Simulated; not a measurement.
# AlN under uniaxial strain along [110]

How do the gap, the valleys and the masses of AlN change under stress along [110]? The cell was relaxed beforehand at this level; its volume lies 2.4 % under that of the starting entry.

Program: an electronic-structure code. Level of theory: DFT r2SCAN, scalar-relativistic, plane waves, PAW; PAW set soft_1. Results are calculated unless marked as measured.

Most raw output is cut from this account.

**1. The starting structure**

The structure is cubic, space group Fm-3m (No. 225). The conventional cell has a = 4.037 Å, b = 4.037 Å, c = 4.037 Å, α = 90.00°, β = 90.00°, γ = 90.00°. Al has 6 N at 2.02 Å nearest. Nearest to N lie 6 Al at 2.02 Å. Farther neighbours and most contacts between anions are not listed.

Structure file:

```
Al N
1.0
     0.00000    2.01829    2.01829
     2.01829    0.00000    2.01829
     2.01829    2.01829    0.00000
Al N
1 1
Direct
  0.50000 0.50000 0.50000
  0.00000 0.00000 0.00000
```

**2. Tight relaxation**

The runs that follow take small differences, which need a base closer to rest than an ordinary relaxation gives.

The input, input.yaml:

```yaml
crystal:
  lattice:
    - [0.0, 2.0182883827, 2.0182883827]
    - [2.0182883827, 0.0, 2.0182883827]
    - [2.0182883827, 2.0182883827, 0.0]
  atoms:
    - { symbol: Al, position: [0.5, 0.5, 0.5] }
    - { symbol: "N", position: [0.0, 0.0, 0.0] }
kpoints:
  mp_grid: { grid: [8, 8, 8] }
hamiltonian:
  xc: r2scan
  pseudopotentials: { kind: paw, paw: { folder: soft_1 } }
scf:
  occupations: { method: fixed }
output:
  forces: true
  stress: true
  eigenvalues: true
basis:
  ecutwfc: 600.0
relax:
  adjacent_minimum: "off"
  f_tol: 0.001
  max_steps: 60
  cell: { stress_tol: 0.01 }
```

Command:

```
$ dft run input.yaml --threads 4 --pin off --max-ram 9216MiB --backend cpu --events-out ev --progress --plain --runs-dir out
```

Elapsed: 0.73 s, on 4 threads of Arm Neoverse V2, shared host; peak memory 0.27 GiB; 2.2 s of CPU time.

Little changed from the start: no atom moved by 0.005 Å and no cell edge by 0.1 %.

Numbers from this step:

```
free energy                         : -928.1571 eV
pressure                            : -0.009908 GPa
energy per atom                     : -464.0786 eV
volume per atom                     : 8.221 Å³/atom
VBM k                               : 0, 0, 0
CBM k                               : 0, -0.5, -0.5
gap on the ground-state mesh        : 5.524 eV
direct gap on the ground-state mesh : 6.535 eV
```

**3. Cell, strain +0 %**

A self-consistent run at this geometry gives its density, potential and energy.

The unstrained member of the series.

Edit input.yaml of step 2 so:

```diff
@@ -14,3 +14,3 @@
 scf:
-  occupations: { method: fixed }
+  occupations: { method: gaussian, width: 0.02 }
 output:
@@ -21,6 +21 @@
   ecutwfc: 600.0
-relax:
-  adjacent_minimum: "off"
-  f_tol: 0.001
-  max_steps: 60
-  cell: { stress_tol: 0.01 }
```

Run time: 0.43 s. Hardware: 4 threads; peak memory 0.25 GiB; 1.2 s of CPU time.

The pressure is -0.01 GPa.

The run ends at a pressure of -0.01 GPa.

**4. Band edges, strain +0 %**

Central differences along 13 directions give the curvature at each extremum. Two step lengths are used, which the caption names.

input.yaml, the sections that differ from step 3:

```yaml
scf:
  occupations: { method: gaussian, width: 0.01 }
  n_extra_bands: 8
output:
  eigenvalues: true
  eigenstates:
    kpoints:
      - [0.0, -0.5, -0.5]
      - [0.0, -0.497430235, -0.497430235]
      - [0.002569765, -0.5, -0.497430235]
      - [0.002569765, -0.497430235, -0.5]
      - [0.001817098, -0.498182902, -0.496365804]
      - [-0.001817098, -0.498182902, -0.5]
      - [0.001817098, -0.496365804, -0.498182902]
      - [-0.001817098, -0.5, -0.498182902]
      [... 98 more points cut here ...]
checkpoint:
  read: start.run
  write: ck
  compress: false
  write_wavefunctions: false
  write_every: 100000
# crystal, kpoints, hamiltonian, basis: as in step 3
```

It took 0.61 s on 4 threads; peak memory 0.23 GiB.

Principal masses from central differences at 0.008 and 0.03 1/Å; none where several bands meet, where no mass tensor could be fitted or where the gap at the point is too small for a parabola. Band extrema:

```csv
band,point,k1,k2,k3,valleys in the zone,degeneracy,E - E_VBM (eV),direct gap there (eV),m1 (m_e),m2 (m_e),m3 (m_e),DOS mass of one valley (m_e),conductivity mass (m_e),non-parabolicity (1/eV)
conduction,X,0,-0.5,-0.5,3,1,5.524,8.429,0.346,0.346,0.598,0.415,0.403,-
valence,Γ,0,0,0,1,3,0,6.535,-,-,-,-,-,-
```

The gap is 5.524 eV. Spin–orbit coupling, left out, would remix the top valence bands.

**5. Cell, strain -0.5 %**

The strain along the axis is imposed. The two axes across it are adjusted in a few runs until their stresses vanish, with the ions relaxed where symmetry leaves them free; the last run is shown.

The cell differs from the one that the last finished run ended in (c 2.854 → 2.840 Å; other edges change by under 0.2 %).

input.yaml, the sections that differ from step 4:

```yaml
crystal:
  lattice:
    - [-0.0043418493, 2.0125387901, 2.0226847195]
    - [2.0125387901, -0.0043418493, 2.0226847195]
    - [2.0081969408, 2.0081969408, 0.0]
  atoms:
    - { symbol: Al, position: [0.5, 0.5, 0.5] }
    - { symbol: "N", position: [0.0, 0.0, 0.0] }
scf:
  occupations: { method: gaussian, width: 0.02 }
output:
  forces: true
  stress: true
  eigenvalues: true
# kpoints, hamiltonian, basis: as in step 4
# checkpoint: removed
```

Wall time 0.75 s (4 threads); peak memory 0.27 GiB; 2.5 s of CPU time.

With a free strain of -0.07 % and +0.22 %, built into this cell, the stress on the free axes is gone.

**6. Band edges, strain -0.5 %**

input.yaml, the sections that differ from step 5:

```yaml
scf:
  occupations: { method: gaussian, width: 0.01 }
  n_extra_bands: 8
output:
  eigenvalues: true
  eigenstates:
    kpoints:
      - [0.0, 0.5, 0.5]
      - [-5.528e-06, 0.502562444, 0.502556916]
      - [0.002562444, 0.499994472, 0.502556916]
      - [0.002575362, 0.502575362, 0.5]
      - [0.001808012, 0.501808012, 0.503616025]
      - [-0.001815831, 0.501815831, 0.5]
      - [0.001817147, 0.503632978, 0.501808012]
      - [-0.001824965, 0.499990865, 0.501808012]
      [... 151 more points cut here ...]
checkpoint:
  read: start.run
  write: ck
  compress: false
  write_wavefunctions: false
  write_every: 100000
# crystal, kpoints, hamiltonian, basis: as in step 5
```

Run time: 1 s. Hardware: 4 threads; peak memory 0.26 GiB.

Principal masses from central differences at 0.008 and 0.03 1/Å; none where several bands meet, where no mass tensor could be fitted or where the gap at the point is too small for a parabola; none for the valence maximum, since another band lies close below it and the curvature changes within a few kT or between the two step lengths. Band extrema:

```csv
band,point,k1,k2,k3,valleys in the zone,degeneracy,E - E_VBM (eV),direct gap there (eV),m1 (m_e),m2 (m_e),m3 (m_e),DOS mass of one valley (m_e),conductivity mass (m_e),non-parabolicity (1/eV)
conduction,X,0,0.5,0.5,2,1,5.52,8.438,0.34,0.341,0.569,0.404,0.393,-
conduction,X,0.5,0.5,0,1,1,5.556,8.421,0.263,0.466,0.584,0.415,0.392,-
valence,Γ,0,0,0,1,1,0,6.562,-,-,-,-,-,-
```

The gap is 5.520 eV, -4 meV against the first member of the series.

**7. Cell, strain +0.5 %**

The cell differs from the one that the last finished run ended in (c 2.840 → 2.869 Å, α 60.2 → 59.8°, β 60.2 → 59.8°; other edges change by under 0.2 %).

input.yaml, the sections that differ from step 6:

```yaml
crystal:
  lattice:
    - [0.0043418493, 2.0240379753, 2.0138920459]
    - [2.0240379753, 0.0043418493, 2.0138920459]
    - [2.0283798246, 2.0283798246, 0.0]
  atoms:
    - { symbol: Al, position: [0.5, 0.5, 0.5] }
    - { symbol: "N", position: [0.0, 0.0, 0.0] }
scf:
  occupations: { method: gaussian, width: 0.02 }
output:
  forces: true
  stress: true
  eigenvalues: true
# kpoints, hamiltonian, basis: as in step 6
# checkpoint: removed
```

Run time: 0.73 s. Hardware: 4 threads; peak memory 0.3 GiB.

With a free strain of +0.07 % and -0.22 %, built into this cell, the stress on the free axes is gone.

**8. Band edges, strain +0.5 %**

input.yaml, the sections that differ from step 7:

```yaml
scf:
  occupations: { method: gaussian, width: 0.01 }
  n_extra_bands: 8
output:
  eigenvalues: true
  eigenstates:
    kpoints:
      - [0.0, 0.5, 0.5]
      - [5.528e-06, 0.502577085, 0.502582613]
      - [0.002577085, 0.500005528, 0.502582613]
      - [0.002564167, 0.502564167, 0.5]
      - [0.001826183, 0.501826183, 0.503652367]
      - [-0.001818365, 0.501818365, 0.5]
      - [0.001817049, 0.503635414, 0.501826183]
      - [-0.001809231, 0.500009135, 0.501826183]
      [... 151 more points cut here ...]
checkpoint:
  read: start.run
  write: ck
  compress: false
  write_wavefunctions: false
  write_every: 100000
# crystal, kpoints, hamiltonian, basis: as in step 7
```

Elapsed: 1 s, on 4 threads; peak memory 0.27 GiB.

Principal masses from central differences at 0.008 and 0.03 1/Å; none where several bands meet, where no mass tensor could be fitted or where the gap at the point is too small for a parabola. Band extrema:

```csv
band,point,k1,k2,k3,valleys in the zone,degeneracy,E - E_VBM (eV),direct gap there (eV),m1 (m_e),m2 (m_e),m3 (m_e),DOS mass of one valley (m_e),conductivity mass (m_e),non-parabolicity (1/eV)
conduction,X,0,0.5,0.5,2,1,5.462,8.354,0.338,0.339,0.572,0.403,0.392,-
conduction,X,0.5,0.5,0,1,1,5.404,8.322,0.274,0.44,0.57,0.409,0.39,-
valence,Γ,0,0,0,1,1,0,6.438,0.255,0.955,5.24,1.08,0.581,-
```

The gap is 5.404 eV, -120 meV against the first member of the series.

**9. Cell, strain -1 %**

The cell differs from the one that the last finished run ended in (c 2.869 → 2.826 Å, α 59.8 → 60.3°, β 59.8 → 60.3°; other edges change by under 0.2 %).

input.yaml, the sections that differ from step 8:

```yaml
crystal:
  lattice:
    - [-0.0087075313, 2.0068130302, 2.0271837749]
    - [2.0068130302, -0.0087075313, 2.0271837749]
    - [1.9981054989, 1.9981054989, 0.0]
  atoms:
    - { symbol: Al, position: [0.5, 0.5, 0.5] }
    - { symbol: "N", position: [0.0, 0.0, 0.0] }
scf:
  occupations: { method: gaussian, width: 0.02 }
output:
  forces: true
  stress: true
  eigenvalues: true
# kpoints, hamiltonian, basis: as in step 8
# checkpoint: removed
```

Wall time 0.75 s (4 threads); peak memory 0.28 GiB; 2.5 s of CPU time.

With a free strain of -0.14 % and +0.44 %, built into this cell, the stress on the free axes is gone.

**10. Band edges, strain -1 %**

input.yaml, the sections that differ from step 9:

```yaml
scf:
  occupations: { method: gaussian, width: 0.01 }
  n_extra_bands: 8
output:
  eigenvalues: true
  eigenstates:
    kpoints:
      - [0.0, 0.5, 0.5]
      - [-1.1087e-05, 0.502555154, 0.502544067]
      - [0.002555154, 0.499988913, 0.502544067]
      - [0.002581091, 0.502581091, 0.5]
      - [0.001798927, 0.501798927, 0.503597854]
      - [-0.001814606, 0.501814606, 0.5]
      - [0.001817267, 0.503631873, 0.501798927]
      - [-0.001832946, 0.49998166, 0.501798927]
      [... 151 more points cut here ...]
checkpoint:
  read: start.run
  write: ck
  compress: false
  write_wavefunctions: false
  write_every: 100000
# crystal, kpoints, hamiltonian, basis: as in step 9
```

Run time: 1 s. Hardware: 4 threads; peak memory 0.26 GiB.

Principal masses from central differences at 0.008 and 0.03 1/Å; none where several bands meet, where no mass tensor could be fitted or where the gap at the point is too small for a parabola; none for the valence maximum, since another band lies close below it and the curvature changes within a few kT or between the two step lengths. Band extrema:

```csv
band,point,k1,k2,k3,valleys in the zone,degeneracy,E - E_VBM (eV),direct gap there (eV),m1 (m_e),m2 (m_e),m3 (m_e),DOS mass of one valley (m_e),conductivity mass (m_e),non-parabolicity (1/eV)
conduction,X,0,0.5,0.5,2,1,5.517,8.446,0.34,0.343,0.567,0.405,0.394,-
conduction,X,0.5,0.5,0,1,1,5.562,8.386,0.217,0.608,0.668,0.445,0.387,-
valence,Γ,0,0,0,1,1,0,6.587,-,-,-,-,-,-
```

The gap is 5.517 eV, -8 meV against the first member of the series.

**11. Cell, strain +1 %**

The cell differs from the one that the last finished run ended in (c 2.826 → 2.883 Å, α 60.3 → 59.7°, β 60.3 → 59.7°; other edges change by under 0.2 %).

input.yaml, the sections that differ from step 10:

```yaml
crystal:
  lattice:
    - [0.0086100335, 2.029861233, 2.0094302386]
    - [2.029861233, 0.0086100335, 2.0094302386]
    - [2.0384712665, 2.0384712665, 0.0]
  atoms:
    - { symbol: Al, position: [0.5, 0.5, 0.5] }
    - { symbol: "N", position: [0.0, 0.0, 0.0] }
scf:
  occupations: { method: gaussian, width: 0.02 }
output:
  forces: true
  stress: true
  eigenvalues: true
# kpoints, hamiltonian, basis: as in step 10
# checkpoint: removed
```

Run time: 0.74 s. Hardware: 4 threads; peak memory 0.28 GiB.

With a free strain of +0.15 % and -0.44 %, built into this cell, the stress on the free axes is gone.

**12. Band edges, strain +1 %**

input.yaml, the sections that differ from step 11:

```yaml
scf:
  occupations: { method: gaussian, width: 0.01 }
  n_extra_bands: 8
output:
  eigenvalues: true
  eigenstates:
    kpoints:
      - [0.0, 0.5, 0.5]
      - [1.0963e-05, 0.5025845, 0.502595462]
      - [0.0025845, 0.500010963, 0.502595462]
      - [0.002558486, 0.502558486, 0.5]
      - [0.001835269, 0.501835269, 0.503670538]
      - [-0.001819765, 0.501819765, 0.5]
      - [0.001816875, 0.50363664, 0.501835269]
      - [-0.001801371, 0.500018394, 0.501835269]
      [... 151 more points cut here ...]
checkpoint:
  read: start.run
  write: ck
  compress: false
  write_wavefunctions: false
  write_every: 100000
# crystal, kpoints, hamiltonian, basis: as in step 11
```

Elapsed: 1 s, on 4 threads; peak memory 0.25 GiB; 3.5 s of CPU time.

Principal masses from central differences at 0.008 and 0.03 1/Å; none where several bands meet, where no mass tensor could be fitted or where the gap at the point is too small for a parabola. Band extrema:

```csv
band,point,k1,k2,k3,valleys in the zone,degeneracy,E - E_VBM (eV),direct gap there (eV),m1 (m_e),m2 (m_e),m3 (m_e),DOS mass of one valley (m_e),conductivity mass (m_e),non-parabolicity (1/eV)
conduction,X,0,0.5,0.5,2,1,5.402,8.279,0.336,0.339,0.575,0.403,0.391,-
conduction,X,0.5,0.5,0,1,1,5.272,8.203,0.241,0.543,0.573,0.421,0.387,-
valence,Γ,0,0,0,1,1,0,6.341,0.254,0.924,4.88,1.05,0.574,-
```

The gap is 5.272 eV, -253 meV against the first member of the series.

**13. Cell, strain -1.5 %**

The cell differs from the one that the last finished run ended in (c 2.883 → 2.811 Å, α 59.7 → 60.5°, β 59.7 → 60.5°; other edges change by under 0.2 %).

input.yaml, the sections that differ from step 12:

```yaml
crystal:
  lattice:
    - [-0.013116553, 2.0011306099, 2.0316714035]
    - [2.0011306099, -0.013116553, 2.0316714035]
    - [1.988014057, 1.988014057, 0.0]
  atoms:
    - { symbol: Al, position: [0.5, 0.5, 0.5] }
    - { symbol: "N", position: [0.0, 0.0, 0.0] }
scf:
  occupations: { method: gaussian, width: 0.02 }
output:
  forces: true
  stress: true
  eigenvalues: true
# kpoints, hamiltonian, basis: as in step 12
# checkpoint: removed
```

It took 0.74 s on 4 threads; peak memory 0.3 GiB.

With a free strain of -0.20 % and +0.66 %, built into this cell, the stress on the free axes is gone.

**14. Band edges, strain -1.5 %**

input.yaml, the sections that differ from step 13:

```yaml
scf:
  occupations: { method: gaussian, width: 0.01 }
  n_extra_bands: 8
output:
  eigenvalues: true
  eigenstates:
    kpoints:
      - [0.0, 0.5, 0.5]
      - [-1.6701e-05, 0.502547919, 0.502531218]
      - [0.002547919, 0.499983299, 0.502531218]
      - [0.002586804, 0.502586804, 0.5]
      - [0.001789841, 0.501789841, 0.503579683]
      - [-0.00181346, 0.50181346, 0.5]
      - [0.001817338, 0.503630797, 0.501789841]
      - [-0.001840956, 0.499972504, 0.501789841]
      [... 151 more points cut here ...]
checkpoint:
  read: start.run
  write: ck
  compress: false
  write_wavefunctions: false
  write_every: 100000
# crystal, kpoints, hamiltonian, basis: as in step 13
```

Elapsed: 1 s, on 4 threads; peak memory 0.27 GiB; 3.5 s of CPU time.

Principal masses from central differences at 0.008 and 0.03 1/Å; none where several bands meet, where no mass tensor could be fitted or where the gap at the point is too small for a parabola; none for the valence maximum, since another band lies close below it and the curvature changes within a few kT or between the two step lengths. Band extrema:

```csv
band,point,k1,k2,k3,valleys in the zone,degeneracy,E - E_VBM (eV),direct gap there (eV),m1 (m_e),m2 (m_e),m3 (m_e),DOS mass of one valley (m_e),conductivity mass (m_e),non-parabolicity (1/eV)
conduction,X,0,0.5,0.5,2,1,5.515,8.454,0.341,0.345,0.565,0.405,0.395,-
conduction,X,0.5,0.5,0,1,1,5.546,8.327,0.194,0.641,0.874,0.477,0.382,-
valence,Γ,0,0,0,1,1,0,6.609,-,-,-,-,-,-
```

The gap is 5.515 eV, -10 meV against the first member of the series.

**15. Cell, strain +1.5 %**

The cell differs from the one that the last finished run ended in (c 2.811 → 2.897 Å, α 60.5 → 59.5°, β 60.5 → 59.5°; other edges change by under 0.2 %).

input.yaml, the sections that differ from step 14:

```yaml
crystal:
  lattice:
    - [0.0128773085, 2.0356853999, 2.0050736187]
    - [2.0356853999, 0.0128773085, 2.0050736187]
    - [2.0485627084, 2.0485627084, 0.0]
  atoms:
    - { symbol: Al, position: [0.5, 0.5, 0.5] }
    - { symbol: "N", position: [0.0, 0.0, 0.0] }
scf:
  occupations: { method: gaussian, width: 0.02 }
output:
  forces: true
  stress: true
  eigenvalues: true
# kpoints, hamiltonian, basis: as in step 14
# checkpoint: removed
```

The job ended after 0.73 s (4 threads; peak memory 0.28 GiB).

With a free strain of +0.22 % and -0.66 %, built into this cell, the stress on the free axes is gone.

**16. Band edges, strain +1.5 %**

input.yaml, the sections that differ from step 15:

```yaml
scf:
  occupations: { method: gaussian, width: 0.01 }
  n_extra_bands: 8
output:
  eigenvalues: true
  eigenstates:
    kpoints:
      - [0.0, 0.5, 0.5]
      - [1.6396e-05, 0.502591915, 0.502608311]
      - [0.002591915, 0.500016396, 0.502608311]
      - [0.002552939, 0.502552939, 0.5]
      - [0.001844354, 0.501844354, 0.503688709]
      - [-0.001821167, 0.501821167, 0.5]
      - [0.001816794, 0.503637961, 0.501844354]
      - [-0.001793607, 0.50002756, 0.501844354]
      [... 151 more points cut here ...]
checkpoint:
  read: start.run
  write: ck
  compress: false
  write_wavefunctions: false
  write_every: 100000
# crystal, kpoints, hamiltonian, basis: as in step 15
```

Elapsed: 1 s, on 4 threads; peak memory 0.26 GiB.

Principal masses from central differences at 0.008 and 0.03 1/Å; none where several bands meet, where no mass tensor could be fitted or where the gap at the point is too small for a parabola. Band extrema:

```csv
band,point,k1,k2,k3,valleys in the zone,degeneracy,E - E_VBM (eV),direct gap there (eV),m1 (m_e),m2 (m_e),m3 (m_e),DOS mass of one valley (m_e),conductivity mass (m_e),non-parabolicity (1/eV)
conduction,X,0,0.5,0.5,2,1,5.342,8.205,0.334,0.338,0.577,0.402,0.39,-
conduction,X,0.5,0.5,0,1,1,5.133,8.076,0.223,0.576,0.639,0.434,0.385,-
valence,Γ,0,0,0,1,1,0,6.241,0.253,0.914,4.62,1.02,0.57,-
```

The gap is 5.133 eV, -392 meV against the first member of the series.

(Part 1 of 2 ends here.)

[Launcher and loader lines and one remark on files are left out of these logs.]

[Logs are printed without paths, hosts, clocks, repeated set-up lines and the standing remarks that a program may print on its own settings, such as how far it seeks lower states.]

[Hosts, paths, dates, database ids (printed as entryN), source tags and the programs' standing remarks are cut or masked in the printed files.]
